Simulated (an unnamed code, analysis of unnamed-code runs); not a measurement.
# V_Cl (0) in a 144-atom cell of AlClO (Pmmn), part 2 of 2

Wanted: the geometry of V_Cl at charge 0 in AlClO (Pmmn), and the states that it brings. We take a cell of 144 host atoms with 1 Cl taken out.

unnamed code; plane-wave PAW DFT, PBEsol; relaxation and single points of a defect supercell.

So far: The starting structure; Relaxing the atoms, PBEsol.

## Step 3: Levels and charges at this geometry

Level of this step: plane-wave PAW DFT, PBEsol; single point of a neutral defect supercell on the structure relaxed with PBEsol (unnamed code).

This run also reports how far each state near the gap is spread, and the spin density at the nuclei.

Input file q0_M1.point/input.yaml:

```yaml
crystal:
  checkpoint: "../q0_M1.relax_smeared.run"
  host: checkpoint
basis:
  ecutwfc: 420
  xc_grid: 2
hamiltonian:
  xc: pbesol
kpoints:
  mp_grid: { grid: [1, 1, 1] }
magnetization:
  spin_polarized: true
  initial_magnetization: 1
  spin_locking: { lock_magnetization: hard }
scf:
  occupations: { method: fermi_dirac, width: 0.01 }
  max_iter: 60
output:
  forces: true
  eigenvalues: true
  charged_corrections:
    epsilon: [3.43, 2.94, 3.12]
    static_epsilon: [9.45, 5.08, 4.65]
    defect_position: [0.5, 0.666667, 0.349181]
  eigenstates: { localisation: true }
  populations: true
  efg: {}
  band_densities: [{ bands: [v1, v1] }, { bands: [c1, c1] }]
  write_density: true
  write_potential: true
  volumetric_format: npy
  elf: true
checkpoint:
  read: "../q0_M1.relax_smeared.run"
  write: "../q0_M1.point.run"
  compress: false
  write_wavefunctions: false
  write_every: 100000
```

On the command line:

```
dft run input.yaml --threads 4 --pin off --max-ram 15073MiB --backend cpu --events-out ev --progress --plain --runs-dir out
```

Numbers of over 12 decimals in the logs are rounded to 6 here.

What it wrote:

```text
[...]
crystal.checkpoint: the structure is that of <dir>, a `relax` run, at its step 5: its result, under pbesol at a charge of 0 e; 143 atoms read, 0 with a starting moment; crystal.structure_sha256 for this input is
[...]
Crystal: 143 atoms, lattice volume = 2271.178 Å³
Basis set: ecut = 420 eV, 44383 PW (Γ), exchange–correlation on 180×150×240 points (8 copies of the dense FFT grid, shifted against one another)
Bands: 524, of which v1, the nominal top of the filled ones, is band 381 counted from 1 (380 counted from 0)
Symmetry: 1 space group operations
[...]
k-points: 1
[...]
Stability of the state it starts from, as read at its close in the collinear treatment: not read negative (Ritz values of 1 − χ₀K, real part plus size of imaginary part, from 1.1 to 1.3, by its mixing steps under no symmetry); [...]
Starting moments: Σ|m| = 1 μB on 143 of 143 sites; this step starts from the density that it was given
[...]
SCF iter   1: F=—  HF=-102175.341810 eV  |F-HF|=—  |Δ(HF+E_count)|=         —  Δρ=4.91e-7 (↑4.91e-7 ↓4.91e-7)  dr2=2.63e-8  dr2_m=1.17e-10  M=1.000 μB ∫|m|=1.032 μB  β_m=0.30  ethr=1.09e-11  ⟨swp⟩=5.5  Hψ=2488  notcnv=0
[...]
SCF iter   2: F=-102175.341810 eV  HF=-102175.341810 eV  |F-HF|=1.65e-8  |Δ(HF+E_count)|=   8.66e-9  Δρ=3.32e-7 (↑3.32e-7 ↓3.20e-7)  dr2=1.47e-8  dr2_m=7.18e-11  M=1.000 μB ∫|m|=1.032 μB  ethr=3.46e-12  ⟨swp⟩=7.5  Hψ=4970  notcnv=0
SCF 1 converged in 2 iterations: F = -102175.341810 eV  dr2 = 1.47e-8
[...]
SCF converged after 2 iterations
[...]
Magnetization: 1.0000 μB (381.0000 up, 380.0000 down)
Absolute magnetization: 1.0363 μB (∫|ρ↑−ρ↓|, with the PAW one-centre terms)
[...]
Per-site moments (μB) at R_I (Å): [(6.158812121786709e-5, 0.771715), (1.7332012253569468e-6, 0.771431), (3.8877047115130015e-5, 0.948142), [... 140 left out ...]
Free energy (F): -102175.341810 eV
[...]
Internal energy: -102175.341810 eV  (E = F + TS)
E sigma→0 (E₀):  -102175.341810 eV
Fermi energy:    6.822992 (↑ 7.418815, ↓ 5.264937) eV
[...]
--- Forces (eV/Å), atoms counted from 1 ---
  atom   1  Al    -0.00016553     0.00002992     0.00283227
  atom   2  Al    -0.00055509     0.00012690    -0.00154191
  [... 50 atoms left out ...]
  atom  53  O     -0.00034943    -0.00143205     0.00131422
  [... 7 atoms left out ...]
  atom  61  Al     0.00252095     0.00008529    -0.00085951
  [... 1 atom left out ...]
  atom  63  Cl    -0.00153966    -0.00017784    -0.00239159
  [... 1 atom left out ...]
  atom  65  O     -0.00048472     0.00111547     0.00161373
  [... 9 atoms left out ...]
  atom  75  Cl     0.00008440    -0.00286373     0.00152635
  [... 13 atoms left out ...]
  atom  89  O      0.00033625    -0.00090478     0.00062562
  [... 7 atoms left out ...]
  atom  97  Al    -0.00199224     0.00034776    -0.00005946
  [... 2 atoms left out ...]
  atom 100  O      0.00002853     0.00088442     0.00132560
  [... 6 atoms left out ...]
  atom 107  O      0.00042822     0.00022452    -0.00030796
  [... 26 atoms left out ...]
  atom 134  Cl     0.00070371    -0.00008329    -0.00225278
  [... 9 atoms left out ...]
  max |Σ_I F_I| component: 3.54e-5 eV/Å
--- PAW observables at the nuclei: V_zz in 10²¹ V/m², potentials from the cell's mean, atoms counted from 1 ---
  [... 104 lines on atoms farther from the defect left out ...]
  atom  53  O  V_zz =    +1.743541   η = 0.9213   by run symmetry: allowed
            electrostatic potential = -619.199093 V   contact ρ = 2141.557632 e/Å³   contact ρ_s (e/Å³): all electrons +0.248957, valence +0.265859
  [... 14 lines on atoms farther from the defect left out ...]
  atom  61  Al V_zz =    -1.928968   η = 0.6586   by run symmetry: allowed
[...]
atom  63  Cl V_zz =   -11.495424   η = 0.5332   by run symmetry: allowed
[...]
atom  65  O  V_zz =    +1.744233   η = 0.9215   by run symmetry: allowed
[...]
atom  75  Cl V_zz =    -9.490600   η = 0.0710   by run symmetry: allowed
[...]
atom  89  O  V_zz =    +1.743560   η = 0.9209   by run symmetry: allowed
[...]
atom  97  Al V_zz =    -1.927945   η = 0.6572   by run symmetry: allowed
[...]
atom 100  O  V_zz =    +1.744344   η = 0.9207   by run symmetry: allowed
[...]
atom 107  O  V_zz =    +1.734975   η = 0.1923   by run symmetry: allowed
[...]
atom 134  Cl V_zz =   -11.494488   η = 0.5333   by run symmetry: allowed
[...]
--- Band table (eV) ---
[...]
--- Löwdin populations: 143 sites ---
  site symbol       q [e]    m [muB]
     0     Al      1.8860     0.0006
     1     Al      1.8846     0.0000
  [... 50 atoms left out ...]
    52      O      6.8047     0.0144
  [... 7 atoms left out ...]
    60     Al      1.9880     0.3535
  [... 1 atom left out ...]
    62     Cl      7.1720     0.0198
  [... 1 atom left out ...]
    64      O      6.8047     0.0144
  [... 9 atoms left out ...]
    74     Cl      7.1772     0.0018
  [... 13 atoms left out ...]
    88      O      6.8047     0.0144
  [... 7 atoms left out ...]
    96     Al      1.9882     0.3539
  [... 2 atoms left out ...]
    99      O      6.8047     0.0144
  [... 6 atoms left out ...]
   106      O      6.8010     0.0812
  [... 26 atoms left out ...]
   133     Cl      7.1720     0.0198
  [... 9 atoms left out ...]
  spilling = 0.008308 (of n_electrons = 761.000000)
--- Band densities, each state counted as filled ---
  window                                       electrons  max residual (eV)  cut levels
  bands: [v1, v1]                    1.000000 + 1.000000             6.7e-5           0
  bands: [c1, c1]                    1.000000 + 1.000000             1.7e-5           0
```

Wall time 71 s (4 threads of Arm Neoverse V2, shared host); peak memory 5.5 GiB; 4.6 min of CPU time.

States next to the filling edge at the first k-point, on the run's own zero (eigenstates.tsv). The participation number counts the atoms that a state is spread over, of 143; bands count from 0.

```
spin  band  energy (eV)  occupation  participation  largest share on  share
down   374        2.809        1.00           39.2              Cl57   0.03
down   375        2.816        1.00           36.2              Cl63   0.04
down   376        2.917        1.00           10.7               Cl3   0.13
down   377        2.983        1.00           13.1              Cl52   0.08
down   378        2.985        1.00           13.0               Cl9   0.08
down   379        2.987        1.00           13.1              Cl46   0.09
down   380        7.534        0.00            6.5              Al61   0.26
down   381        8.780        0.00          123.0              Al61   0.02
down   382        9.469        0.00          126.8               Al8   0.02
down   383        9.785        0.00          115.0              Al50   0.02
down   384        9.838        0.00           44.5              Al26   0.04
  up   375        2.814        1.00           36.6              Cl45   0.04
  up   376        2.913        1.00           10.6               Cl3   0.14
  up   377        2.983        1.00           13.1              Cl52   0.08
  up   378        2.985        1.00           13.0               Cl9   0.08
  up   379        2.987        1.00           13.1              Cl46   0.08
  up   380        6.112        1.00            5.1              Al97   0.30
  up   381        8.725        0.00          132.9               Cl4   0.01
  up   382        9.417        0.00            6.3              Al61   0.26
  up   383        9.442        0.00          133.7               Al8   0.01
  up   384        9.772        0.00          112.1              Al25   0.02
  up   385        9.837        0.00           44.9              Al26   0.04
```

Under PBEsol at the zone centre alone, the highest filled state is spin up, spread over 5 of 143 atoms, and the lowest empty one, 1.42 eV above it, is spin down, spread over 7 of 143 atoms.

Valence electrons by atom (Löwdin), nearest atoms first, with the excess over far atoms of the same element, which can also hold differences between inequivalent host sites (the log counts sites from 0):

```
 atom  distance from the centre (Å)  electrons  excess
 Al61                          2.28      1.988   0.103
 Al97                          2.28      1.988   0.104
 O107                          3.00      6.801  -0.004
 Cl63                          3.02      7.172  -0.006
Cl134                          3.02      7.172  -0.006
  O65                          3.21      6.805   0.000
  O53                          3.21      6.805   0.000
 O100                          3.21      6.805   0.000
```

The largest moments in the atoms' spheres: O107 0.07, Al97 0.04, Al61 0.04, Cl134 0.02, Cl63 0.02, O89 0.01 μB.

Isotropic hyperfine couplings from the contact spin densities (Fermi contact term with core polarisation, no dipolar part), the largest:

```
 atom  isotope  distance from the centre (Å)  contact spin density (e/Å³)  A (MHz)
 Al97     27Al                          2.28                         2.28    394.5
 Al61     27Al                          2.28                         2.28    393.8
 O107      17O                          3.00                        0.753    -67.7
Cl134     35Cl                          3.02                        0.594     38.6
 Cl63     35Cl                          3.02                        0.594     38.6
 O100      17O                          3.21                        0.249    -22.4
  O89      17O                          3.21                        0.249    -22.4
  O53      17O                          3.21                        0.249    -22.4
  O65      17O                          3.21                        0.249    -22.4
 Al25     27Al                          4.96                       0.0715     12.3
```

Spin density in the ac plane at fractional y = 0.667, through the centre, with atoms of Al and Cl and O within 0.45 Å of it.

Ten even steps from '0' (0.00 e/Å³) to '9' (0.15 e/Å³), each cell a mean:
```
00000000000000000000000000000000000
00000000000000000000000000000000000
00000000000000000000000000000000000
00000000000000000000000000000000000
00000000000000000000000000000000000
00000000000000000000000000000000000
00000000000000000000000000000000000
00000000000000000000000000000000000
00000000000000000000000000000000000
00000000000000000000000000000000000
00000000000000000320000000000000000
00000000000000002960000000000000000
00000000000000001110000000000000000
00000000000001267667410000000000000
00000000000002466666531000000000000
00000000000000112222110000000000000
00000000000000000000000000000000000
00000000000000000000000000000000000
00000000000000000000000000000000000
00000000000000000000000000000000000
00000000000000000000000000000000000
00000000000000000000000000000000000
00000000000000000000000000000000000
00000000000000000000000000000000000
```
Columns run along a (12.6 Å), rows up along c (16.6 Å). Atoms in or near the plane, at fractional coordinates: Al at (0.13, 0.45), Cl at (0.00, 0.35), O at (0.00, 0.02), Al at (0.13, 0.95), Cl at (0.00, 0.85), O at (0.00, 0.52), Al at (0.38, 0.45), Cl at (0.26, 0.35), O at (0.25, 0.02), Al at (0.38, 0.95), Cl at (0.25, 0.85), O at (0.25, 0.52), Al at (0.62, 0.45), O at (0.50, 0.02) and more.

ELF in the ac plane at fractional y = 0.667, through the centre, with atoms of Al and Cl and O within 0.45 Å of it. It is the smooth field of the valence electrons, not physical close to the nuclei.

Ten even steps from '0' (0.00) to '9' (0.98), each cell a mean:
```
66410046666400146665300256665200356
33310034334300133334200133333200243
78862488778852588778832788788723788
47851488558841587458721687468712786
88730268888620378888610488888501588
54200024554200024554100035553100135
00000000000000000000000000000000000
00000000000000000000000000000000000
00000000000000000000000000000000000
21000001231000012432000012321000012
77510147777410167777400267776200367
57740268658730378668611587578511686
66510036666410045555200256665200366
33310023333310157777300243333100233
78862378878875699999855888788624788
47861278647873258997325885478513786
88740158888752002331003688887301688
65200013554310000000000145542000135
00000000000000000000000000000000000
00000000000000000000000000000000000
00000000000000000000000000000000000
32000001221000001221000002321000012
77510147777410157777300267776200367
57740278658720377568611487578511686
```
Columns run along a (12.6 Å), rows up along c (16.6 Å). Atoms in or near the plane, at fractional coordinates: Al at (0.13, 0.45), Cl at (0.00, 0.35), O at (0.00, 0.02), Al at (0.13, 0.95), Cl at (0.00, 0.85), O at (0.00, 0.52), Al at (0.38, 0.45), Cl at (0.26, 0.35), O at (0.25, 0.02), Al at (0.38, 0.95), Cl at (0.25, 0.85), O at (0.25, 0.52), Al at (0.62, 0.45), O at (0.50, 0.02) and more.

Valence density in the ac plane at fractional y = 0.667, through the centre, with atoms of Al and Cl and O within 0.45 Å of it. It is the smooth field of the valence electrons, not physical close to the nuclei.

Ten steps, logarithmic in the rise over the least value, from '0' (0.0 e/Å³) to '9' (6.1 e/Å³), each cell a mean:
```
65421234554321245654311245654211345
33321233333321233333211233333211233
66532346666533356666433456665433456
57642357667532367567532467566423566
66421235665321245665311246664211356
22100011221100012221000012221000012
00000000000000000000000000000000000
00000000000000000000000000000000000
00011100000001000000001000000011000
22110011222100112332100112221100112
86421136786311247886311247874211257
98532247997532358997422369996322479
65421234665321234554311245654212346
33321123333321122222212233333211233
66532345666542222222223466665323456
57642246657642110000113566576322566
66421135666421000000001356654211356
22100001222100000000000012221000012
00000000000000000000000000000000000
00000000000000000000000000000000000
00001100000011100000011000000011000
22110011221100012221100112221100112
86421136886311246875311247875211357
98532257997532358997422369996322479
```
Columns run along a (12.6 Å), rows up along c (16.6 Å). Atoms in or near the plane, at fractional coordinates: Al at (0.13, 0.45), Cl at (0.00, 0.35), O at (0.00, 0.02), Al at (0.13, 0.95), Cl at (0.00, 0.85), O at (0.00, 0.52), Al at (0.38, 0.45), Cl at (0.26, 0.35), O at (0.25, 0.02), Al at (0.38, 0.95), Cl at (0.25, 0.85), O at (0.25, 0.52), Al at (0.62, 0.45), O at (0.50, 0.02) and more.

From the caveats of place-levels on the PBEsol run of this state at the zone centre alone, each cut to its opening words:

- charge 0 (1 μB): its only k-point is the zone centre, where a defect's energies can be off by tenths of an eV or more

## Step 4: What came out

* charge: 0
* total moment: 1.00 μB, locked in the input
* energy gained in the first finished relaxation of this state as set up: 5.95 eV, from the randomly displaced start
* largest displacement from the ideal sites: 0.12 Å
* atoms nearest to the centre: Al 2.28, Al 2.28, O 3.00, Cl 3.02, Cl 3.02, O 3.21, O 3.21, O 3.21, O 3.21 Å
* highest filled state at the first k-point: spin up, spread over 5 of 143 atoms
* lowest empty state at the first k-point: 1.42 eV above it, spin down, spread over 7 of 143 atoms
* largest contact hyperfine coupling: 395 MHz (27Al, Al97)

In words: At charge 0 the cell relaxes by 5.95 eV from its start (a figure that depends in part on that start) in its first finished relaxation; after the last one (PBEsol) atoms stand up to 0.12 Å from the ideal sites; at the first k-point the highest filled state is spread over 5 of 143 atoms and the lowest empty one lies 1.42 eV above it. place-levels (PBEsol) holds charge 0 at 1 μB. The energy fell by 5.948 eV from the randomly displaced start; against the sites as typed, Cl63 ends farthest off, by 0.12 Å, once the mean shift is taken out. What this leaves open: sampling at the zone centre alone can move energies of charged and open-shell states by tenths of an eV or more in cells of this size; PBEsol makes the gap too small and tends to spread out bound carriers.

[Logs are printed without paths, hosts, clocks, repeated set-up lines and the standing remarks that a program may print on its own settings, such as how far it seeks lower states.]

[Hosts, paths, dates, database ids (printed as entryN), source tags and the programs' standing remarks are cut or masked in the printed files.]

[A defect's name tells the site on which it was built; relaxed atoms can leave that site.]

[For some hosts the program warned that the k-mesh of the response run may be too coarse for force constants and the static dielectric constant; such warnings are not shown here.]
